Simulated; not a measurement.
# From PBE to G0W0: Te2Mo (2H monolayer)

How far does one-shot GW move the PBE gap of Te2Mo (2H monolayer)?

Calculated with an electronic-structure code; PBE, then G0W0 on it, plane waves, PAW.

**What was measured.**

- Gap 1.352 ± 0.003 eV: free-particle direct gap at K; magneto-absorption of Rydberg excitons; 4 K; monolayer (exfoliated monolayer encapsulated in hBN; kappa assumed 4.4) (“Revealing exciton masses and dielectric properties of monolayer semiconductors with high magnetic fields”, 2019, pmc:6744484).

- Gap 1.175 eV: optical gap, A:1s exciton energy at zero field; optical transmission; 4 K; monolayer (exfoliated monolayer encapsulated in hBN) (“Revealing exciton masses and dielectric properties of monolayer semiconductors with high magnetic fields”, 2019, pmc:6744484).

- Gap 1.9 eV: quasiparticle gap from dI/dV spectrum; scanning tunneling spectroscopy; 9 K; monolayer (MBE-grown monolayer on HOPG, 1H domain) on HOPG (“Electronic Janus lattice and kagome-like bands in coloring-triangular MoTe2 monolayers”, 2023, pmc:10562484).

- Gap 1.1 eV: direct optical gap (A exciton) from PL; photoluminescence; 300 K; monolayer (exfoliated monolayer on 90 nm SiO2/Si) on SiO2/Si (“Direct versus indirect band gap emission and exciton-exciton annihilation in atomically thin molybdenum ditelluride (MoTe2)”, 2016, arxiv:1602.03071).

Most raw output is cut from this account.

## 1. Starting point

The cell holds 3 atoms: 1 Mo and 2 Te. Its edges and angles: a = 3.961 Å, b = 3.961 Å, c = 34.900 Å, α = 90.0°, β = 90.0°, γ = 120.0°. Vacuum lies along c.

The start is a generated structure, not a measured one. Spin-orbit coupling is left out unless a step names it. The default PAW set here is soft_1. Its files were made with PBE. The Coulomb interaction is cut off across the vacuum.

## 2. Relaxing the structure

Gaps follow bond lengths, so the structure is brought to rest first.

This step: DFT, PBE, plane waves, PAW.

input.yaml reads:

```yaml
crystal:
  lattice:
    - [3.96064994, 0.0, 0.0]
    - [-1.98032497, 3.4300234635, 0.0]
    - [0.0, 0.0, 34.9]
  atoms:
    - { symbol: Mo, position: [0.3333333333, 0.6666666667, 0.5] }
    - { symbol: Te, position: [0.6666666667, 0.3333333333, 0.5554024539] }
    - { symbol: Te, position: [0.6666666667, 0.3333333333, 0.4445975461] }
  periodic: [true, true, false]
kpoints:
  mp_grid: { grid: [6, 6, 1] }
hamiltonian:
  xc: pbe
  pseudopotentials: { kind: paw, paw: { folder: "./paw" } }
scf:
  occupations: { method: fermi_dirac, width: 0.02 }
relax:
  f_tol: 0.01
  max_steps: 100
  cell: {}
```

Run with:

```console
dft run input.yaml --threads 3 --pin off --max-ram 92160MiB --backend cuda --events-out ev --progress --plain --runs-dir out --devices 1 --max-vram 13GiB
```

Elapsed: 27 s, on 1 × NVIDIA H100 80GB HBM3 (shared by 6 runs) with 3 threads of AMD EPYC 7R13 (Zen 3), shared host; peak memory 1.1 GiB.

Relaxation path:

```tsv
step	energy less that of the first step (eV)	largest force component (eV/Å)	volume (Å³)
1	0.0000	2.2320	474.12
2	-0.7609	0.5152	461.89
3	-1.2037	0.6035	417.70
4	-1.3593	0.0336	375.34
5	-1.3643	0.0358	383.04
6	-1.3645	0.0044	382.02
7*	-1.3623	0.0052	382.02
```

Relaxation steps marked * repeat the geometry before them on a plane-wave basis chosen anew for their cell, so energy and pressure can jump there.

The run keeps the 12 symmetry operations that it works with, so distortions that break them were not tested.

```tsv
cell as run	before	after	change
a (Å)	3.961	3.555	-10.2 %
b (Å)	3.961	3.555	-10.2 %
```

The atoms that moved most (Å, along periodic axes as changes of fractional coordinates times the final cell, across vacuum about the mean position):

```tsv
atom	dx	dy	dz	length
Te2	0.000	0.000	-0.126	0.126
Te3	0.000	0.000	0.126	0.126
```

Final coordinates:

```xyz
3
Lattice="3.5552 0.0000 0.0000 -1.7776 3.0789 0.0000 0.0000 0.0000 34.9000" Properties=species:S:1:pos:R:3
Mo    0.0000    2.0526   17.4500
Te    1.7776    1.0263   19.2577
Te    1.7776    1.0263   15.6423
```

## 3. The PBE band structure

The cheap functional maps the bands first; the places of the edges decide which points the dearer methods must see.

The cell differs from the one that the last finished run ended in (c 34.900 → 30.400 Å).

input.yaml reads:

```yaml
crystal:
  lattice:
    - [3.5551949043, 0.0, 0.0]
    - [-1.7775974521, 3.0788891025, 0.0]
    - [0.0, 0.0, 30.4]
  atoms:
    - { symbol: Mo, position: [0.3333333333, 0.6666666667, 0.5] }
    - { symbol: Te, position: [0.6666666667, 0.3333333333, 0.5594649961] }
    - { symbol: Te, position: [0.6666666667, 0.3333333333, 0.4405350039] }
  periodic: [true, true, false]
kpoints:
  mp_grid: { grid: [6, 6, 1] }
  band_path:
    path:
      - [0, 0, 0]
      - [0.5, 0, 0]
      - [0.3333333333333, 0.3333333333333, 0]
      - [0, 0, 0]
    npoints: 10
hamiltonian:
  xc: pbe
  pseudopotentials: { kind: paw, paw: { folder: "./paw" } }
scf:
  occupations: { method: fermi_dirac, width: 0.02 }
  n_extra_bands: 5
output:
  eigenvalues: true
  forces: true
  stress: true
  write_density: true
  write_potential: true
  elf: true
  volumetric_format: npy
```

The job ended after 21 s (1 × NVIDIA H100 80GB HBM3 (shared by 6 runs) with 3 threads; peak memory 1 GiB; 5.8 s of CPU time).

Numbers from this step:

```yaml
filled_bands: 23
gap: 1.076 eV
valence_top_at: K
conduction_bottom_at: K
least_direct_gap: 1.076 eV
cell_height: 30.40 Å
thickness_between_outer_atoms: 3.615 Å
ionisation_potential_top_face: 4.869 eV
electron_affinity_top_face: 3.793 eV
```

The gap is direct, at (0.333, 0.333, 0.000).

The electronic bands at the labelled points (eV, zero at the top of the highest nominally filled band):

```tsv
point	band 20	band 21	band 22	band 23	band 24	band 25	band 26	band 27
Γ	-1.64	-0.87	-0.87	-0.45	3.04	3.04	3.31	3.31
halfway	-1.67	-1.15	-1.03	-0.77	1.50	2.13	2.20	3.47
M	-2.27	-1.62	-0.73	-0.32	1.39	1.72	3.26	3.63
halfway	-2.65	-2.09	-1.61	-0.19	1.36	1.99	2.42	3.63
K	-2.91	-2.91	-1.72	0.00	1.08	1.88	2.50	4.00
halfway	-2.44	-1.47	-0.82	-0.57	1.31	1.81	1.95	3.41
Γ	-1.64	-0.87	-0.87	-0.45	3.04	3.04	3.31	3.31
```

Electrostatic potential energy in the ca plane at fractional y = 0.333, with atoms of Te within 0.2 Å of it. With pseudopotentials it is smooth inside the atoms' cores, unlike the true potential.

Ten even steps from '0' (-36 eV) to '9' (0 eV), each cell a mean:
```
99999999999999999742147888874114799999999999
99999999999999998403304888840330489999999999
99999999999999998229931799713993289999999999
99999999999999998317812799721881289999999999
99999999999999998610016888861001689999999999
99999999999999999875578877887557899999999999
99999999999999999998888766788889999999999999
99999999999999999999998755789999999999999999
99999999999999999988788777788778999999999999
```
Columns run along c (16.0 Å, from fractional 0.21 to 0.73 of the cell; values clipped at the 3rd and 97th percentile), rows up along a (3.6 Å). Atoms in or near the plane, at fractional coordinates: Te at (0.56, 0.67), Te at (0.44, 0.67).

ELF in the ca plane at fractional y = 0.333, with atoms of Te within 0.2 Å of it. It is the smooth field of the valence electrons, not physical close to the nuclei.

Values, 5 rows by 16 columns, each cell a mean:
```
0.00 0.00 0.00 0.00 0.13 0.62 0.63 0.36 0.42 0.35 0.39 0.54 0.70 0.20 0.01 0.00
0.00 0.00 0.00 0.01 0.25 0.78 0.46 0.08 0.37 0.34 0.14 0.31 0.82 0.36 0.03 0.00
0.00 0.00 0.00 0.01 0.13 0.64 0.62 0.34 0.42 0.35 0.38 0.52 0.71 0.21 0.01 0.00
0.00 0.00 0.00 0.00 0.01 0.13 0.35 0.43 0.24 0.21 0.42 0.38 0.18 0.02 0.00 0.00
0.00 0.00 0.00 0.00 0.01 0.10 0.32 0.41 0.22 0.20 0.40 0.35 0.15 0.02 0.00 0.00
```
Columns run along c (16.0 Å, from fractional 0.21 to 0.73 of the cell), rows up along a (3.6 Å). Atoms in or near the plane, at fractional coordinates: Te at (0.56, 0.67), Te at (0.44, 0.67).

## 4. One-shot GW

G0W0 replaces the xc potential by the self-energy, built once from these orbitals. Only a window of levels is corrected, while the sums run over the empty bands that the input names.

This step: G0W0 on PBE, plane waves, PAW.

input.yaml, the sections that differ from step 3:

```yaml
kpoints:
  mp_grid: { grid: [9, 9, 1] }
scf:
  occupations: { method: fixed }
  convergence: { dr2_threshold: 1.0e-10 }
gw:
  n_empty_bands: 871
  ecut_chi: 110.0
  qp_bands: [v2, c2]
  qp_kpoints: band_edges
  screening: { model: contour_deformation }
# crystal, hamiltonian: as in step 3
# output: removed
```

The job ended after 2.5 min (1 × NVIDIA H100 80GB HBM3 (shared by 6 runs) with 3 threads; peak memory 4.2 GiB).

Numbers from this step:

| Item | Value |
| --- | --- |
| bands summed | 894 |
| plane waves in the screening matrix | 777 |
| q-points in the mesh | 81 |
| G0W0 gap on the mesh | 1.603 eV |
| k of the valence top | 0.3333, 0.3333, 0 |
| k of the conduction bottom | 0.3333, 0.3333, 0 |
| starting gap on the mesh | 1.077 eV |
| Z at the valence top | 0.6845 |
| Z at the conduction bottom | 0.6783 |
| least direct G0W0 gap on the computed points | 1.603 eV |

The gap on the mesh goes from 1.08 eV to 1.60 eV, a correction of +0.53 eV. Between the two edge states, bare exchange in place of the xc potential would open the gap by 4.30 eV, and correlation takes back 3.78 eV.

Limits: finite bands, cutoff and mesh; coarse mesh for a sheet; no spin-orbit coupling. v1 is the top filled band, c1 the lowest empty one. The levels before and after the correction (eV, zero at the valence-band top of each column):

```tsv
	conduction bottom	valence top
Kohn-Sham	1.08	0.00
G0W0	1.60	0.00
```

```tsv
	level	occupation	energy (eV)
Kohn-Sham	(0.333 0.333 0) v2	2	-1.723
Kohn-Sham	(0.333 0.333 0) v1	2	0.000
Kohn-Sham	(0.333 0.333 0) c1	0	1.077
Kohn-Sham	(0.333 0.333 0) c2	0	1.880
G0W0	(0.333 0.333 0) v2	2	-2.025
G0W0	(0.333 0.333 0) v1	2	0.000
G0W0	(0.333 0.333 0) c1	0	1.603
G0W0	(0.333 0.333 0) c2	0	2.379
```

How the two edges are built up, in eV (the quasiparticle level is the starting level plus Σx plus Σc less Vxc):

```tsv
run	edge	start	Σx	Σc	Vxc	Z	QP
G0W0	valence top	-4.87	-18.21	0.03	-18.11	0.68	-4.94
G0W0	conduction bottom	-3.79	-15.38	-3.75	-19.58	0.68	-3.34
```

## 5. What spin-orbit coupling does to the gap

The many-body steps leave out spin-orbit coupling, so its effect is taken from a two-component run, with twice the bands.

This step: DFT, PBE with spin-orbit coupling, plane waves, PAW.

input.yaml reads:

```yaml
crystal:
  lattice:
    - [3.5551949043, 0.0, 0.0]
    - [-1.7775974521, 3.0788891025, 0.0]
    - [0.0, 0.0, 30.4]
  atoms:
    - { symbol: Mo, position: [0.3333333333, 0.6666666667, 0.5] }
    - { symbol: Te, position: [0.6666666667, 0.3333333333, 0.5594649961] }
    - { symbol: Te, position: [0.6666666667, 0.3333333333, 0.4405350039] }
  periodic: [true, true, false]
kpoints:
  mp_grid: { grid: [9, 9, 1] }
  band_path:
    path:
      - [0, 0, 0]
      - [0.5, 0, 0]
      - [0.3333333333333, 0.3333333333333, 0]
      - [0, 0, 0]
    npoints: 10
hamiltonian:
  xc: pbe
  pseudopotentials: { kind: paw_fr, paw: { folder: "./paw" } }
scf:
  occupations: { method: fermi_dirac, width: 0.02 }
  n_extra_bands: 10
magnetization:
  noncollinear: true
  spin_orbit: true
output:
  eigenvalues: true
  forces: true
  stress: true
```

Run time: 19 s. Hardware: 1 × NVIDIA H100 80GB HBM3 (shared by 6 runs) with 3 threads; peak memory 1.4 GiB; 14 s of CPU time.

This step gave:

```yaml
filled_bands: 46
gap: 0.9435 eV
valence_top_at: K
conduction_bottom_at: K
least_direct_gap: 0.9435 eV
cell_height: 30.40 Å
thickness_between_outer_atoms: 3.615 Å
ionisation_potential_top_face: 4.737 eV
electron_affinity_top_face: 3.793 eV
```

The gap stands −0.13 eV against PBE.

With spin-orbit coupling the PBE gap goes from 1.076 eV to 0.943 eV, a change of −0.132 eV, read at the same corners and edge points and on the mesh. Added to the G0W0 gap, 1.603 eV, it gives 1.471 eV.

## 6. What came out

| Quantity | Value |
| --- | --- |
| PBE gap | 1.08 eV, direct |
| G0W0 gap on the mesh | 1.60 eV, from k = (0.333, 0.333, 0.000) to k = (0.333, 0.333, 0.000) |
| with the spin-orbit change | 1.47 eV |
| GW settings | 9×9×1 mesh, 871 empty bands, screening to 110 eV |
| known limits | not at the basis limit; coarse mesh for a sheet |

What this shows: G0W0 changes the gap by +0.53 eV, from 1.08 eV to 1.60 eV on the mesh: the valence edge shifts by −0.07 eV and the conduction edge by +0.45 eV on the run's own scale; in a sheet such absolute shifts are far from their band limit. Z is 0.68 and 0.68 at the edges. The GW step took 2.5 min, about 7.0 times the 21 s of the PBE step. Bands and cutoff are finite, so the gap is not at the basis limit. The miss can reach some tenths of an eV and take either sign; the mesh is an error of its own. Against experiment, by G0W0@PBE with the spin-orbit change: the direct gap of 1.47 eV lies +0.12 eV from the measured 1.352 ± 0.003 eV (electronic, 4 K, encapsulated, 2019); the direct gap of 1.47 eV lies +0.30 eV from the measured 1.175 eV (exciton, 4 K, encapsulated, 2019); the gap of 1.47 eV lies −0.43 eV from the measured 1.9 eV (electronic, 9 K, on HOPG, 2023); the direct gap of 1.47 eV lies +0.37 eV from the measured 1.1 eV (exciton, 300 K, on SiO2/Si, 2016). An exciton line or allowed optical edge lies below the quasiparticle gap by the binding energy; a forbidden edge can push the onset above it. The computed sheet is free-standing; a substrate or cover screens it further and lowers both gap and binding, while the exciton line moves little. The calculation has static nuclei and no excitons; a measured gap holds zero-point and thermal motion, which mostly lowers it. The mesh in the plane is coarse for a sheet; gap and any exciton binding can still move on denser ones.

[Paths, hosts, dates, memory and timing lines, banners, echoed tables and standing remarks are left out of the program output.]

[Logs are printed without paths, hosts, clocks, repeated set-up lines and the standing remarks that a program may print on its own settings, such as how far it seeks lower states.]

[Runs of the session that timed out or met a known fault of the program may be left out.]

[Cells called generated may have been cut or substituted from an entry of the Crystallography Open Database or the Materials Project.]

[Hosts, paths, dates, database ids (printed as entryN), source tags and the programs' standing remarks are cut or masked in the printed files.]
